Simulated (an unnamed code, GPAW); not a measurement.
# Polarisability and absorbance of two-dimensional CdBrCl (model structure), part 2 of 2

Wanted: the polarisability per area and the absorbance of a CdBrCl (model structure) sheet. The structure is a model built here, which may or may not match a known phase. The cell is first relaxed with the unnamed code.

GPAW 26.7.0; DFT, revPBE, plane-wave PAW (GPAW data sets), scalar-relativistic, RPA, optical limit.

So far: The structure; Relaxation.

## 3. Ground state

First the ground state: is it a metal or has it a gap?

This step: DFT, revPBE, plane-wave PAW (GPAW data sets), scalar-relativistic, ground state (GPAW 26.7.0).

The cell differs from the one that the last finished run ended in (c 29.761 → 19.112 Å).

The input, gs.py:

```python
from ase import Atoms
from ase.dft.bandgap import bandgap
from gpaw import GPAW, PW, FermiDirac

atoms = Atoms(['Cd', 'Br', 'Cl'],
              cell=[[4.046749296118, 0.000000000029, 0.000000000000],
                    [2.023374648034, 3.504587693199, 0.000000000000],
                    [0.000000000000, 0.000000000000, 19.111666670000]],
              scaled_positions=[[0.666666666667, 0.666666666667, 0.505003166900],
                                [0.333333333333, 0.333333333333, 0.421478671300],
                                [1.000000000000, 0.000000000000, 0.578521328700]],
              pbc=[True, True, False])
atoms.calc = GPAW(mode=PW(450), xc='revPBE', kpts={'size': (6, 6, 1), 'gamma': True},
                  occupations=FermiDirac(0.05), maxiter=150, txt='gs.txt')
print('energy (eV)', atoms.get_potential_energy())
print('Fermi level (eV)', atoms.calc.get_fermi_level())
print('valence electrons', atoms.calc.get_number_of_electrons())
print('gap (eV)', bandgap(atoms.calc, output=None)[0])
print('direct gap (eV)', bandgap(atoms.calc, direct=True, output=None)[0])
atoms.calc.write('gs.gpw')
```

Run with:

```sh
$ OMP_NUM_THREADS=1 python gs.py
```

Numbers of over 12 decimals in the logs are rounded to 6 here.

The program printed:

```text
__  _  _
 | _ |_)|_||  |
 |__||  | ||/\| - 26.7.0

Versions:
  Python: 3.12.14
  ASE:    3.29.0
  Numpy:  2.5.5
  Scipy:  1.18.1
  Libxc:  7.0.0

Input parameters:
  mode=PW(ecut=450.000000),
  kpts=MonkhorstPack(size=(6, 6, 1), gamma=True),
  maxiter=150,
  occupations=Occupations(name='fermi-dirac', width=0.05, fixmagmom=False),
  xc=XC(name='revPBE')

Diagonalizing LCAO Hamiltonian
Converting LCAO to pw mode

            Cl
              Cd

        Br

Atoms  # Å, Bohr magnetons
|   | symbol |        x |        y |         z |    initial magnetic moments |
| 0 |     Cd | 4.046749 | 2.336392 |  9.651452 | ( 0.0000,  0.0000,  0.0000) |
| 1 |     Br | 2.023375 | 1.168196 |  8.055160 | ( 0.0000,  0.0000,  0.0000) |
| 2 |     Cl | 4.046749 | 0.000000 | 11.056507 | ( 0.0000,  0.0000,  0.0000) |

Unit cell  # Å
| periodic |        x |        y |         z |   lengths |    angles |
|      yes | 4.046749 | 0.000000 |  0.000000 |  4.046749 | 90.000000 |
|      yes | 2.023375 | 3.504588 |  0.000000 |  4.046749 | 90.000000 |
|       no | 0.000000 | 0.000000 | 19.111667 | 19.111667 | 60.000000 |

Number of symmetries: 6
Symmetry operations  # r_c * U_cc + t_c -> r_c
|   | kind |            matrix            |
| 0 |  E   |  1, 0, 0,  0, 1, 0,  0, 0, 1 |
| 1 |  σ   |  1,-1, 0,  0,-1, 0,  0, 0, 1 |
| 2 |  σ   |  0, 1, 0,  1, 0, 0,  0, 0, 1 |
| 3 |  C3  |  0,-1, 0,  1,-1, 0,  0, 0, 1 |
| 4 |  C3  | -1, 1, 0, -1, 0, 0,  0, 0, 1 |
| 5 |  σ   | -1, 0, 0, -1, 1, 0,  0, 0, 1 |

BZ-sampling:
  Number of BZ points: 36
  Number of IBZ points: 7

  Monkhorst-Pack size: [6, 6, 1]
  Monkhorst-Pack shift: [0.083333, 0.083333, 0.0]

K-points  # in reciprocal-cell coordinates
|   |                                coordinates |     weight |
| 0 | (  0.00000000,   0.00000000,   0.00000000) | 0.02777778 |
| 1 | (  0.16666667,   0.16666667,   0.00000000) | 0.16666667 |
| 2 | (  0.33333333,  -0.33333333,   0.00000000) | 0.05555556 |
| 3 | (  0.33333333,   0.16666667,   0.00000000) | 0.16666667 |
| 4 | (  0.33333333,   0.33333333,   0.00000000) | 0.16666667 |
| 5 | (  0.50000000,   0.33333333,   0.00000000) | 0.33333333 |
| 6 | (  0.50000000,   0.50000000,   0.00000000) | 0.08333333 |

Plane wave coefficients: 5897
Cutoff: 450.000000 eV

Spin-components: 1 (collinear spins)
Bands:           17
Projectors:      16
Spin-degeneracy: 2
Datatype:        complex128

Parallelization:
  kpt:    1
  domain: 1
  band:   1

Density:
  Valence electrons: 26.0
  Components: 1
  Grid points: [20 20 96]
  Charge: 0.0  # |e|

Potential:
  Grid points: [20 20 96]

species:
  Cd:
    name:    Cadmium
    id:
    Z:       48.0
    valence: 12
    core:    36
    charge:  0.0  # [|e|]
    compensation charges:
      type: gauss
      rc: 0.38  # [Å]
      lmax: 2
    cutoffs:
      filter: 2.12  # [Å]
      core: 2.62  # [Å]
    projectors
    | kind |    occ | energy [eV] | rcut [Å] |
    |   5s |  2.000 |      -5.557 |    1.191 |
    |   5p |  0.000 |      -1.140 |    1.228 |
    |   4d | 10.000 |     -11.696 |    1.164 |
    |    s |        |      21.654 |    1.191 |
    |    p |        |      26.071 |    1.228 |
    |    d |        |      15.516 |    1.164 |

    Using partial waves for Cd as LCAO basis

  Br:
    name:    Bromine
    id:
    Z:       35.0
    valence: 7
    core:    28
    charge:  0.0  # [|e|]
    compensation charges:
      type: gauss
      rc: 0.35  # [Å]
      lmax: 2
    cutoffs:
      filter: 1.98  # [Å]
      core: 2.38  # [Å]
    projectors
    | kind |    occ | energy [eV] | rcut [Å] |
    |   4s |  2.000 |     -20.063 |    1.111 |
    |   4p |  5.000 |      -7.821 |    1.111 |
    |    s |        |       7.148 |    1.111 |
    |    p |        |      19.391 |    1.111 |
    |    d |        |       0.000 |    1.111 |

    Using partial waves for Br as LCAO basis

  Cl:
    name:    Chlorine
    id:
    Z:       17.0
    valence: 7
    core:    10
    charge:  0.0  # [|e|]
    compensation charges:
      type: gauss
      rc: 0.25  # [Å]
      lmax: 2
    cutoffs:
      filter: 1.40  # [Å]
      core: 1.49  # [Å]
    projectors
    | kind |    occ | energy [eV] | rcut [Å] |
    |   3s |  2.000 |     -20.668 |    0.794 |
    |   3p |  5.000 |      -8.559 |    0.794 |
    |    s |        |       6.544 |    0.794 |
    |    p |        |      18.652 |    0.794 |
    |    d |        |       0.000 |    0.794 |

    Using partial waves for Cl as LCAO basis

Reference energy: -235644.139926  # eV

eigensolver:
  PPCG
  Converge bands: occupied
  niter=2

density mixing:
  MSR1-Mixer
  Pratt-step length: 0.05
  Maximum mixing coefficient: 0.75
  Old densities: 10
  SVD Regularization: 0.005
  Good broyden scale: 1.0
  Trust region scale: 1.0
  Backstep threshold: 4.0
  History deletion threshold: 6.0
  Fourier metric: weight=20.0, sigma=0.015

occupation numbers:
  Fermi-Dirac:
    width: 0.0500  # eV

poisson solver:
  ecut: 3600.000000  # eV

xc functional:
  name: revPBE with 2 nearest neighbor stencil

convergence criteria:
- Maximum [total energy] change in last 3 cyles: 0.0005 eV / valence electron
- Maximum integral of absolute [dens]ity change: 0.0001 electrons / valence electron
- Maximum integral of absolute [eigenst]ate change: 4e-08 eV^2 / valence electron
maximum number of iterations: 150

SCF iterations
|iter     |      energy | eigst |  dens |
|iter:   1||   -7.205990 | -0.75 |       |
|iter:   2||   -7.062866 | -2.02 | -1.19 |
|iter:   3||   -6.582765 | -1.23 | -1.23 |
|iter:   4||   -6.577919 | -2.37 | -1.82 |
|iter:   5||   -6.579208c| -3.63 | -2.26 |
|iter:   6||   -6.578454c| -3.90 | -2.65 |
|iter:   7||   -6.578450c| -5.24 | -3.25 |
|iter:   8||   -6.578457c| -6.61 | -3.62 |
|iter:   9||   -6.578458c| -7.45c| -4.17c|

Converged in 9 steps
Energy contributions relative to reference atoms: (reference = -235644.139926)

Energy contributions:
  Kinetic:          22.642545
  Coulomb:         -20.946171
  Zero:              0.038012
  External:          0.000000
  Xc:               -8.312843
  Entropy:          -0.000000
  Spinorbit:         0.000000
  ----------------------------
  Free energy:      -6.578458
  Extrapolated:     -6.578458

dipole moment: (-22.130910, -12.777287, -0.019901)  # |e|*Ang

Fermi level: -2.757
Eigenvalues  # (at kpt = [0.000, 0.000, 0.000])
| band index |      eig [eV] | occ [0-2] |
|          0 |       -18.247 |     2.000 |
|        ... |               |           |
|          5 |       -11.139 |     2.000 |
|          6 |       -11.139 |     2.000 |
|          7 |        -7.411 |     2.000 |
|          8 |        -5.574 |     2.000 |
|          9 |        -5.574 |     2.000 |
|         10 |        -5.413 |     2.000 |
|         11 |        -4.730 |     2.000 |
|         12 |        -4.730 |     2.000 |
|         13 |        -1.413 |     0.000 |
|         14 |         0.978 |     0.000 |
|         15 |         3.679 |     0.000 |
|         16 |         3.679 |     0.000 |

Gap: 3.317 eV
Transition (v -> c):
  (s=0, k=0, n=12, [0.00, 0.00, 0.00]) -> (s=0, k=0, n=13, [0.00, 0.00, 0.00])
No difference between direct/indirect transitions
vacuum-level: 2.690  # V

--- standard output ---
energy (eV) -6.578458
Fermi level (eV) -2.757057
valence electrons 26.0
gap (eV) 3.317343
direct gap (eV) 3.317343
```

This step gave:

| Item | Value |
| --- | --- |
| energy | -6.578 eV |
| Fermi energy | -2.757 eV |
| gap on the k-mesh | 3.317 eV |
| direct gap on the mesh | 3.317 eV |
| electrons | 26 |

There is a gap, 3.32 eV on this mesh (points off the mesh can give less), so no carriers' term is needed.

## 4. Bands for the response

At the fixed density, many empty bands are solved on the mesh of the response, since the spectrum sums over them.

This step: DFT, revPBE, plane-wave PAW (GPAW data sets), scalar-relativistic, bands at fixed density (GPAW 26.7.0).

The input, nscf.py:

```python
from ase.dft.bandgap import bandgap
from gpaw import GPAW, FermiDirac

calc = GPAW('gs.gpw').fixed_density(kpts={'size': (18, 18, 1), 'gamma': True}, nbands=61, convergence={'bands': 55},
                                    occupations=FermiDirac(0.001), txt='nscf.txt')
print('gap (eV)', bandgap(calc, output=None)[0])
print('direct gap (eV)', bandgap(calc, direct=True, output=None)[0])
print('top band over the Fermi level (eV)', min(calc.get_eigenvalues(kpt=k)[54] for k in range(len(calc.get_ibz_k_points()))) - calc.get_fermi_level())
calc.write('full.gpw', mode='all')
```

Run with:

```sh
$ OMP_NUM_THREADS=1 python nscf.py
```

The program printed:

```text
Diagonalizing LCAO Hamiltonian
Converting LCAO to pw mode
convergence criteria:
- Maximum integral of absolute [eigenst]ate change: 4e-08 eV^2 / valence electron
maximum number of iterations: 150

SCF iterations
|iter     |      energy | eigst |  dens |
|iter:   1||             | +3.57 |       |
|iter:   2||             | +2.17 |       |
|iter:   3||             | +1.21 |       |
|iter:   4||             | +0.06 |       |
|iter:   5||             | -0.98 |       |
|iter:   6||             | -1.82 |       |
|iter:   7||             | -2.57 |       |
|iter:   8||             | -3.28 |       |
|iter:   9||             | -4.00 |       |
|iter:  10||             | -4.71 |       |
|iter:  11||             | -5.37 |       |
|iter:  12||             | -6.05 |       |
|iter:  13||             | -6.67 |       |
|iter:  14||             | -7.24 |       |
|iter:  15||             | -7.68c|       |
SCF steps: 15
  __  _  _
 | _ |_)|_||  |
 |__||  | ||/\| - 26.7.0

Versions:
  Python: 3.12.14
  ASE:    3.29.0
  Numpy:  2.5.5
  Scipy:  1.18.1
  Libxc:  7.0.0

Input parameters:
  mode=PW(ecut=450.000000),
  convergence={'bands': 55},
  gpts=array([20, 20, 96]),
  kpts=MonkhorstPack(size=(18, 18, 1), gamma=True),
  maxiter=150,
  nbands=61,
  occupations=Occupations(name='fermi-dirac', width=0.001, fixmagmom=False),
  parallel={},
  xc=XC(name='revPBE')

--- standard output ---
gap (eV) 3.317343
direct gap (eV) 3.317343
top band over the Fermi level (eV) 18.210356
```

## 5. Dielectric function, RPA

Local fields let the induced charge screen the field inside the cell, which as a rule lowers ε, most along directions where the density is uneven.

This step: DFT, revPBE, plane-wave PAW (GPAW data sets), scalar-relativistic, RPA, optical limit (GPAW 26.7.0).

The input, df.py:

```python
from gpaw.response.df import DielectricFunction

df = DielectricFunction('full.gpw', frequencies={'type': 'nonlinear', 'domega0': 0.03, 'omega2': 8},
                        ecut=30,
                        eta=0.15,
                        nbands=55,
                        truncation='2D',
                        txt='df.txt')
for direction in ['x', 'z']:
    df.get_polarizability(xc='RPA', direction=direction, filename=f'df_{direction}.csv')
```

Run with:

```sh
$ OMP_NUM_THREADS=1 python df.py
```

The program printed:

```text
Using integrator: PointIntegrator
NonLinearFrequencyDescriptor(from 0.000 to 35.271 eV, 417 points)
Nonperiodic BCs:  [False False  True]
Using integrator: PointIntegrator
NonLinearFrequencyDescriptor(from 0.000 to 35.271 eV, 417 points)
Nonperiodic BCs:  [False False  True]

Calculating chi0 body with:
    Ground state adapter containing:
    Number of spins: 1
    Number of kpoints: 324
    Number of irreducible kpoints: 37
    Number of completely occupied states: 13
    Number of partially occupied states: 13

    Linear response parametrization:
    q_c: [0.0, 0.0, 0.0]
    Number of frequency points: 417
    Planewave cutoff: 30.0
    Number of bands: 55
    Number of planewaves: 95
    Broadening (eta): 0.15

Integrating chi0 body.

Symmetries of q_c:
    Direct symmetries (Uq -> q): 6
    Indirect symmetries (TUq -> q): 6
In total 12 allowed symmetries.

37 groups of equivalent kpoints. 88.580247% reduction.

Integral kind: spectral function

Calculating chi0 optical extensions with:
    Ground state adapter containing:
    Number of spins: 1
    Number of kpoints: 324
    Number of irreducible kpoints: 37
    Number of completely occupied states: 13
    Number of partially occupied states: 13

    Linear response parametrization:
    Number of frequency points: 417
    Planewave cutoff: 30.0
    Number of bands: 55
    Number of planewaves: 95
    Broadening (eta): 0.15
Integrating chi0 head and wings.

Symmetries of q_c:
    Direct symmetries (Uq -> q): 6
    Indirect symmetries (TUq -> q): 6
In total 12 allowed symmetries.

37 groups of equivalent kpoints. 88.580247% reduction.

Integral kind: spectral function wings
```

Read-outs, printed or worked out from the files:

```
static polarisability along x : 1.246 Å
strongest absorbance peak     : 6.726 eV
peak absorbance               : 11.52 %
```

Some rows of df_x.csv (energy; Re and Im without local fields; Re and Im with them):

```text
0.000000, 1.488712, -0.000000, 1.246181, 0.000000
0.460735, 1.496146, 0.004893, 1.252410, 0.004102
0.943989, 1.520696, 0.010538, 1.273005, 0.008850
1.451455, 1.567940, 0.017836, 1.312748, 0.015037
1.984998, 1.648969, 0.028799, 1.381282, 0.024457
2.546682, 1.789742, 0.049927, 1.501622, 0.043055
3.138794, 2.080863, 0.138393, 1.756628, 0.124864
3.763875, 2.312561, 0.471375, 1.927996, 0.436656
4.424758, 2.277137, 1.341192, 1.866469, 1.183080
5.124608, 2.528879, 1.426213, 1.918281, 1.148982
5.866977, 1.190279, 2.411853, 1.004411, 1.978102
6.655862, 0.798963, 3.211253, 0.879326, 2.949575
7.495775, 0.108366, 1.374498, -0.131208, 1.136084
8.391833, 0.553130, 1.749936, 0.274541, 1.154585
9.349861, -0.260809, 1.961882, -0.032535, 1.410349
10.376517, -0.339106, 1.583249, -0.080517, 1.040388
11.479449, -0.656811, 1.045342, -0.349937, 0.851010
12.667487, -0.634887, 0.793929, -0.362275, 0.731328
13.950874, -0.501493, 0.623604, -0.321184, 0.542154
```

The absorbance of the free sheet, E ∥ x has structure finer than the step of the table below, so its rows give means over 0.5 eV, whole bins alone (the curve runs from 0 to 15.0 eV). Peaks (eV: height): 6.71: 11.5, 9.35: 7.73.

Values under the direct gap are tails of Lorentzian lines. The absorbance of the free sheet, E ∥ x by photon energy; means over each step:

```
photon energy (eV)  absorbance of the free sheet, E ∥ x (%)
               0.5                                  0.00155
               1.0                                  0.00620
               1.5                                   0.0153
               2.0                                   0.0322
               2.5                                   0.0671
               3.0                                    0.189
               3.5                                    0.758
               4.0                                     1.61
               4.5                                     3.19
               5.0                                     3.37
               5.5                                     6.15
               6.0                                     6.56
               6.5                                     8.87
               7.0                                     8.45
               7.5                                     5.35
               8.0                                     5.06
               8.5                                     5.94
               9.0                                     6.73
               9.5                                     7.16
              10.0                                     6.43
              10.5                                     6.92
              11.0                                     6.68
              11.5                                     5.86
              12.0                                     5.28
              12.5                                     5.70
              13.0                                     5.10
              13.5                                     4.82
              14.0                                     4.58
              14.5                                     4.52
```

The Im polarisability per area has structure finer than the step of the table below, so its rows give means over 0.5 eV, whole bins alone (the curve runs from 0 to 15.0 eV). Peaks (eV: height): E ∥ x 5.61: 2.18, 6.71: 3.05, 9.35: 1.41; E ∥ z 12.92: 0.403, 13.77: 0.441.

Values under the direct gap are tails of Lorentzian lines. Table of Im polarisability per area by photon energy; means over each step:

```
photon energy (eV)  E ∥ x (Å)  E ∥ z (Å)
               0.5    0.00448     2.5e-4
               1.0    0.00951     5.1e-4
               1.5     0.0158     7.9e-4
               2.0     0.0251    0.00113
               2.5     0.0418    0.00156
               3.0     0.0975    0.00221
               3.5      0.340    0.00368
               4.0      0.637     0.0121
               4.5       1.15     0.0296
               5.0       1.10     0.0299
               5.5       1.87     0.0309
               6.0       1.84     0.0340
               6.5       2.36     0.0242
               7.0       2.09     0.0523
               7.5       1.19     0.0996
               8.0       1.05      0.117
               8.5       1.17      0.119
               9.0       1.26      0.125
               9.5       1.28      0.121
              10.0       1.08      0.140
              10.5       1.11      0.158
              11.0       1.03      0.177
              11.5      0.851      0.181
              12.0      0.730      0.165
              12.5      0.761      0.234
              13.0      0.651      0.369
              13.5      0.590      0.391
              14.0      0.539      0.394
              14.5      0.514      0.353
```

Table of Re polarisability per area by photon energy:

```
photon energy (eV)  E ∥ x (Å)  E ∥ z (Å)
               0.0       1.25      0.316
               0.5       1.25      0.317
               1.0       1.28      0.318
               1.5       1.32      0.320
               2.0       1.38      0.323
               2.5       1.49      0.328
               3.0       1.68      0.334
               3.5       1.86      0.343
               4.0       2.07      0.358
               4.5       1.77      0.362
               5.0       1.78      0.344
               5.5       1.92      0.367
               6.0       1.03      0.363
               6.5       1.33      0.387
               7.0     -0.407      0.429
               7.5     -0.127      0.432
               8.0      0.134      0.388
               8.5      0.229      0.399
               9.0      0.210      0.385
               9.5     -0.196      0.399
              10.0     -0.131      0.420
              10.5    -0.0737      0.413
              11.0     -0.402      0.412
              11.5     -0.350      0.430
              12.0     -0.308      0.441
              12.5     -0.328      0.550
              13.0     -0.358      0.425
              13.5     -0.333      0.440
              14.0     -0.315      0.301
              14.5     -0.288      0.309
```

## 6. Results

| Quantity | Value |
| --- | --- |
| static polarisability along x | 1.25 Å |
| strongest absorbance peak | 6.73 eV |
| peak absorbance | 11.5 % |

At this level (revPBE, RPA) the CdBrCl sheet has a static in-plane polarisability of 1.25 Å and absorbs 0.0 % of green light at normal incidence. In the base run the highest peak of the absorbance is 11.5 % of normally incident light, at 6.73 eV (E ∥ x, up to 15 eV). On the mesh the gap is 3.32 eV and the least direct gap 3.32 eV. Excitons and phonon-assisted transitions are missing; revPBE gaps are as a rule too small, which pulls the onset down and the polarisability up. The sum runs over mesh points, so small or evenly spaced maxima can still be ripples of the mesh. GPAW gives the polarisability directly, with the Coulomb interaction cut off across the sheet. In this version of GPAW the matrix elements of the optical limit are incomplete, which can lower ε − 1 by up to a tenth where first-row anions or d states rule, and shift it by more in d metals.

[Machine, clock and banner lines and Python warnings are left out of the logs.]

[Logs are printed without paths, hosts, clocks, repeated set-up lines and the standing remarks that a program may print on its own settings, such as how far it seeks lower states.]

[Hosts, paths, dates, database ids (printed as entryN), source tags and the programs' standing remarks are cut or masked in the printed files.]
